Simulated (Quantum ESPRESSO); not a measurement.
# CsLiMoO4 (F-43m): modes at Γ and the response to a field, part 2 of 3

Aim: the zone-centre modes of CsLiMoO4 (F-43m).

Quantum ESPRESSO 7.5; DFT LDA, scalar-relativistic, plane waves, PseudoDojo norm-conserving pseudopotentials.

So far. Step 2 (A probe with smearing): A gap of 4.4 eV opens on this mesh, so the crystal is taken as an insulator; the start stands at -2.0 GPa. Step 4 (Self-consistent run for the response): The cell stands at -0.02 GPa, close enough for phonons. The relaxed cell has a = 8.252 Å (conventional setting).

### 5. Linear response at Γ

At q = 0 one unit cell holds all displacements; symmetry groups them into irreducible representations that are solved one by one. The response to a field gives ε∞ and the Born charges, which polar modes need.

Contents of ph.in:

```
phonons
&INPUTPH
  prefix = 'x'
  outdir = './tmp'
  fildyn = 'g.dyn'
  tr2_ph = 1.0d-18
  epsil  = .true.
/
0.000000000000 0.000000000000 0.000000000000
```

Run with:

```
$ OMP_NUM_THREADS=1 mpirun -n 4 ph.x -nk 4 -in ph.in > ph.out
```

The log of the run:

```text
[banners, grids, parts of the stress and lines that vanish by symmetry left out]
[banner, memory and clock lines left out]
Program PHONON v.7.5

     ./tmp/x.save/

     IMPORTANT: XC functional enforced from input :
     Exchange-correlation= PW
                           (   1   4   0   0   0   0   0)
     Any further DFT definition will be discarded
     Please, verify this is what you really want

     G-vector sticks info

     Reading collected, re-writing distributed wavefunctions in ./tmp/

     Number and degeneracy of irreps per q-point
       N         xq(1)         xq(2)         xq(3)   N irreps
       1   0.000000000   0.000000000   0.000000000       8
        1   2   3   3   3   3   3   3

     Calculation of q =    0.0000000   0.0000000   0.0000000

     phonons

     bravais-lattice index     =            0
     lattice parameter (alat)  =      11.0264  a.u.
     unit-cell volume          =     947.9401 (a.u.)^3
     number of atoms/cell      =            7
     number of atomic types    =            4
     kinetic-energy cut-off    =      84.0000  Ry
     charge density cut-off    =     336.0000  Ry
     convergence threshold     =      1.0E-18
     beta                      =       0.7000
     number of iterations used =            4
     Exchange-correlation= PW
                           (   1   4   0   0   0   0   0)

     celldm(1)=   11.02635  celldm(2)=    0.00000  celldm(3)=    0.00000
     celldm(4)=    0.00000  celldm(5)=    0.00000  celldm(6)=    0.00000

     crystal axes: (cart. coord. in units of alat)
               a(1) = ( -0.7071  0.0000  0.7071 )
               a(2) = (  0.0000  0.7071  0.7071 )
               a(3) = ( -0.7071  0.7071  0.0000 )

     reciprocal axes: (cart. coord. in units 2 pi/alat)
               b(1) = ( -0.7071 -0.7071  0.7071 )
               b(2) = (  0.7071  0.7071  0.7071 )
               b(3) = ( -0.7071  0.7071 -0.7071 )

     Atoms inside the unit cell:

     Cartesian axes

     site n.  atom      mass           positions (alat units)
        1  Cs    132.9055   tau(    1) = (   -1.06066    1.06066    1.06066  )
        2  Li      6.9400   tau(    2) = (   -0.70711    0.70711    0.70711  )
[...]
6  O      15.9990   tau(    6) = (   -0.52710    0.52710    0.52710  )
        7  O      15.9990   tau(    7) = (   -0.88711    0.88711    0.52710  )

     Computing dynamical matrix for
                    q = (   0.0000000   0.0000000   0.0000000 )

     25 Sym.Ops. (with q -> -q+G )

     G cutoff = 1034.7691  (  98549 G-vectors)     FFT grid: ( 72, 72, 72)
     number of k points=     8
                       cart. coord. in units 2pi/alat
        k(    1) = (   0.0000000   0.0000000   0.0000000), wk =   0.0312500
        k(    2) = (  -0.1767767   0.1767767  -0.1767767), wk =   0.2500000
        k(    3) = (   0.3535534  -0.3535534   0.3535534), wk =   0.1250000
        [... further k-points left out ...]

     PseudoPot. # 1 for Cs read from file:
     ./pseudo/Cs.upf
     Pseudo is Norm-conserving + core correction, Zval =  9.0

     PseudoPot. # 2 for Li read from file:
     ./pseudo/Li.upf
     Pseudo is Norm-conserving, Zval =  3.0

     PseudoPot. # 3 for Mo read from file:
     ./pseudo/Mo.upf
     Pseudo is Norm-conserving + core correction, Zval = 14.0

     PseudoPot. # 4 for O  read from file:
     ./pseudo/O.upf
     Pseudo is Norm-conserving + core correction, Zval =  6.0

     Mode symmetry, T_d (-43m)  point group:

     Electric field:
     Dielectric constant
     Born effective charges as d Force / d E

     Atomic displacements:
     There are    8 irreducible representations

     Representation     1      1 modes -  To be done

     Representation     2      2 modes -  To be done

[...]
Representation     7      3 modes -  To be done

     Representation     8      3 modes -  To be done

     Alpha used in Ewald sum =   2.8000

     Electric Fields Calculation

      iter #   1   av.it.:   9.8
      thresh= 1.000E-02 alpha_mix =  0.700 |ddv_scf|^2 =  2.326E-07

      [... iterations left out ...]
      iter #   9   av.it.:  20.0
      thresh= 6.338E-10 alpha_mix =  0.700 |ddv_scf|^2 =  5.315E-19

     End of electric fields calculation

          Dielectric constant in cartesian axis

          (       2.662015524      -0.000000000      -0.000000000 )
          (      -0.000000000       2.662015524       0.000000000 )
          (      -0.000000000       0.000000000       2.662015524 )

          Effective charges (d Force / dE) in cartesian axis without acoustic sum rule applied (asr)

           atom    1  Cs    Mean Z*:        1.33204
      Ex  (        1.33204       -0.00000       -0.00000 )
      Ey  (       -0.00000        1.33204        0.00000 )
      Ez  (       -0.00000        0.00000        1.33204 )
           atom    2  Li    Mean Z*:        1.35288
      Ex  (        1.35288       -0.00000        0.00000 )
      Ey  (       -0.00000        1.35288       -0.00000 )
      Ez  (        0.00000       -0.00000        1.35288 )
           atom    3  Mo    Mean Z*:        3.30111
      Ex  (        3.30111        0.00000       -0.00000 )
      Ey  (        0.00000        3.30111        0.00000 )
      Ez  (       -0.00000        0.00000        3.30111 )
           atom    4  O     Mean Z*:       -1.49676
      Ex  (       -1.49676       -0.72558        0.72558 )
      Ey  (       -0.72558       -1.49676        0.72558 )
      Ez  (        0.72558        0.72558       -1.49676 )
           atom    5  O     Mean Z*:       -1.49676
      Ex  (       -1.49676       -0.72558       -0.72558 )
      Ey  (       -0.72558       -1.49676       -0.72558 )
      Ez  (       -0.72558       -0.72558       -1.49676 )
           atom    6  O     Mean Z*:       -1.49676
      Ex  (       -1.49676        0.72558        0.72558 )
      Ey  (        0.72558       -1.49676       -0.72558 )
      Ez  (        0.72558       -0.72558       -1.49676 )
           atom    7  O     Mean Z*:       -1.49676
      Ex  (       -1.49676        0.72558       -0.72558 )
      Ey  (        0.72558       -1.49676        0.72558 )
      Ez  (       -0.72558        0.72558       -1.49676 )

          Effective charges Sum: Mean:       -0.00103
             -0.00103       -0.00000        0.00000
             -0.00000       -0.00103        0.00000
              0.00000        0.00000       -0.00103

          Effective charges (d Force / dE) in cartesian axis with asr applied:
           atom    1  Cs    Mean Z*:        1.33219
      E*x (        1.33219       -0.00000       -0.00000 )
      E*y (       -0.00000        1.33219        0.00000 )
      E*z (       -0.00000       -0.00000        1.33219 )
           atom    2  Li    Mean Z*:        1.35302
      E*x (        1.35302        0.00000       -0.00000 )
      E*y (        0.00000        1.35302       -0.00000 )
      E*z (       -0.00000       -0.00000        1.35302 )
           atom    3  Mo    Mean Z*:        3.30126
[...]
atom    4  O     Mean Z*:       -1.49662
[...]
atom    5  O     Mean Z*:       -1.49662
[...]
atom    6  O     Mean Z*:       -1.49662
[...]
atom    7  O     Mean Z*:       -1.49662
[...]
Representation #   1 mode #   1

     Self-consistent Calculation

[...]
[... iterations left out ...]
[...]
End of self-consistent calculation

     Convergence has been achieved

     Representation #   2 modes #   2   3

     Self-consistent Calculation

[...]
End of self-consistent calculation

     Convergence has been achieved

     Representation #   3 modes #   4   5   6

[...]
Convergence has been achieved

     Representation #   4 modes #   7   8   9

[...]
Convergence has been achieved

     Representation #   5 modes #  10  11  12

[...]
Convergence has been achieved

     Representation #   6 modes #  13  14  15

[...]
Convergence has been achieved

     Representation #   7 modes #  16  17  18

     Self-consistent Calculation

[...]
[... iterations left out ...]
[...]
End of self-consistent calculation

     Convergence has been achieved

     Representation #   8 modes #  19  20  21

     Self-consistent Calculation

      iter #   1   av.it.:   9.0
      thresh= 1.000E-02 alpha_mix =  0.700 |ddv_scf|^2 =  2.441E-08

      [... iterations left out ...]
      iter #  11   av.it.:  20.2
      thresh= 1.476E-10 alpha_mix =  0.700 |ddv_scf|^2 =  7.115E-20

     End of self-consistent calculation

     Convergence has been achieved

     Number of q in the star =    1
     List of q in the star:
          1   0.000000000   0.000000000   0.000000000

          Dielectric constant in cartesian axis

          (       2.662015524      -0.000000000      -0.000000000 )
          (      -0.000000000       2.662015524       0.000000000 )
          (      -0.000000000       0.000000000       2.662015524 )

          Effective charges (d Force / dE) in cartesian axis without acoustic sum rule applied (asr)

           atom    1  Cs    Mean Z*:        1.33204
      Ex  (        1.33204       -0.00000       -0.00000 )
      Ey  (       -0.00000        1.33204        0.00000 )
      Ez  (       -0.00000        0.00000        1.33204 )
           atom    2  Li    Mean Z*:        1.35288
      Ex  (        1.35288       -0.00000        0.00000 )
      Ey  (       -0.00000        1.35288       -0.00000 )
      Ez  (        0.00000       -0.00000        1.35288 )
           atom    3  Mo    Mean Z*:        3.30111
      Ex  (        3.30111        0.00000       -0.00000 )
      Ey  (        0.00000        3.30111        0.00000 )
      Ez  (       -0.00000        0.00000        3.30111 )
           atom    4  O     Mean Z*:       -1.49676
      Ex  (       -1.49676       -0.72558        0.72558 )
      Ey  (       -0.72558       -1.49676        0.72558 )
      Ez  (        0.72558        0.72558       -1.49676 )
           atom    5  O     Mean Z*:       -1.49676
      Ex  (       -1.49676       -0.72558       -0.72558 )
      Ey  (       -0.72558       -1.49676       -0.72558 )
      Ez  (       -0.72558       -0.72558       -1.49676 )
           atom    6  O     Mean Z*:       -1.49676
      Ex  (       -1.49676        0.72558        0.72558 )
      Ey  (        0.72558       -1.49676       -0.72558 )
      Ez  (        0.72558       -0.72558       -1.49676 )
           atom    7  O     Mean Z*:       -1.49676
      Ex  (       -1.49676        0.72558       -0.72558 )
      Ey  (        0.72558       -1.49676        0.72558 )
      Ez  (       -0.72558        0.72558       -1.49676 )

          Effective charges Sum: Mean:       -0.00103
             -0.00103       -0.00000        0.00000
             -0.00000       -0.00103        0.00000
              0.00000        0.00000       -0.00103

          Effective charges (d Force / dE) in cartesian axis with asr applied:
           atom    1  Cs    Mean Z*:        1.33219
[...]
atom    2  Li    Mean Z*:        1.35302
[...]
atom    3  Mo    Mean Z*:        3.30126
[...]
atom    4  O     Mean Z*:       -1.49662
[...]
atom    5  O     Mean Z*:       -1.49662
[...]
atom    6  O     Mean Z*:       -1.49662
      E*x (       -1.49662        0.72558        0.72558 )
      E*y (        0.72558       -1.49662       -0.72558 )
      E*z (        0.72558       -0.72558       -1.49662 )
           atom    7  O     Mean Z*:       -1.49662
      E*x (       -1.49662        0.72558       -0.72558 )
      E*y (        0.72558       -1.49662        0.72558 )
      E*z (       -0.72558        0.72558       -1.49662 )

     Diagonalizing the dynamical matrix

     q = (    0.000000000   0.000000000   0.000000000 )

 **************************************************************************
     freq (    1) =      -2.865483 [THz] =     -95.582238 [cm-1]
     freq (    2) =      -2.865483 [THz] =     -95.582238 [cm-1]
     freq (    3) =      -2.865483 [THz] =     -95.582238 [cm-1]
     freq (    4) =       0.033127 [THz] =       1.104999 [cm-1]
     freq (    5) =       0.033127 [THz] =       1.104999 [cm-1]
     freq (    6) =       0.033127 [THz] =       1.104999 [cm-1]
     freq (    7) =       1.152423 [THz] =      38.440686 [cm-1]
     freq (    8) =       1.152423 [THz] =      38.440686 [cm-1]
     freq (    9) =       1.152423 [THz] =      38.440686 [cm-1]
     freq (   10) =       8.822514 [THz] =     294.287402 [cm-1]
     freq (   11) =       8.822514 [THz] =     294.287402 [cm-1]
     freq (   12) =       9.681802 [THz] =     322.950152 [cm-1]
     freq (   13) =       9.681802 [THz] =     322.950152 [cm-1]
     freq (   14) =       9.681802 [THz] =     322.950152 [cm-1]
     freq (   15) =      15.736074 [THz] =     524.898921 [cm-1]
     freq (   16) =      15.736074 [THz] =     524.898921 [cm-1]
     freq (   17) =      15.736074 [THz] =     524.898921 [cm-1]
     freq (   18) =      26.766897 [THz] =     892.847563 [cm-1]
     freq (   19) =      26.766897 [THz] =     892.847563 [cm-1]
     freq (   20) =      26.766897 [THz] =     892.847563 [cm-1]
     freq (   21) =      29.195514 [THz] =     973.857506 [cm-1]
 **************************************************************************

     Mode symmetry, T_d (-43m)  point group:

     freq (   1-   3) =        -95.6  [cm-1]   --> T_1  G_25 P_5
     freq (   4-   6) =          1.1  [cm-1]   --> T_2  G_15 P_4   I+R
     freq (   7-   9) =         38.4  [cm-1]   --> T_2  G_15 P_4   I+R
     freq (  10-  11) =        294.3  [cm-1]   --> E    G_12 P_3   R
     freq (  12-  14) =        323.0  [cm-1]   --> T_2  G_15 P_4   I+R
     freq (  15-  17) =        524.9  [cm-1]   --> T_2  G_15 P_4   I+R
     freq (  18-  20) =        892.8  [cm-1]   --> T_2  G_15 P_4   I+R
     freq (  21-  21) =        973.9  [cm-1]   --> A_1  G_1  P_1   R
```

The job ended after 36 min (4 MPI ranks of Arm Neoverse V1, shared host).

Numbers from this step:

```
miss of the charge sum rule                                       : 0.001010 e
largest acoustic frequency at the zone centre before the sum rule : 1.1 cm⁻¹
highest optical zone-centre mode (no LO-TO term)                  : 973.9 cm⁻¹
lowest optical zone-centre mode                                   : -95.58 cm⁻¹
mean high-frequency dielectric constant                           : 2.662
largest Born charge in size (third of the trace)                  : 3.301 e
```

Born charge (rows field, columns displacement), before the sum rule (e), principal values of the symmetric part by kind of site:

| atom | atoms with these values | low | middle | high | mean |
| --- | --- | --- | --- | --- | --- |
| Cs1 | 1 | 1.33 | 1.33 | 1.33 | 1.33 |
| Li2 | 1 | 1.35 | 1.35 | 1.35 | 1.35 |
| Mo3 | 1 | 3.30 | 3.30 | 3.30 | 3.30 |
| O4 | 4 | -2.95 | -0.77 | -0.77 | -1.50 |

In full for O4:

```
-1.50 -0.73  0.73
-0.73 -1.50  0.73
 0.73  0.73 -1.50
```

High-frequency dielectric tensor:

```
2.66 0.00 0.00
0.00 2.66 0.00
0.00 0.00 2.66
```

The acoustic modes at Γ come out as far as 1.1 cm⁻¹ from zero, where they should vanish, a small numerical error; the Born charges miss their sum rule by 0.0010 e, which is good. The lowest optical mode is imaginary, 96i cm⁻¹, an instability at this level and on this k mesh.

(Part 2 of 3 ends here.)

[Host names and launcher messages were left out of these logs when they were recorded.]

[Logs are printed without paths, hosts, clocks, repeated set-up lines and the standing remarks that a program may print on its own settings, such as how far it seeks lower states.]

[Hosts, paths, dates, database ids (printed as entryN), source tags and the programs' standing remarks are cut or masked in the printed files.]
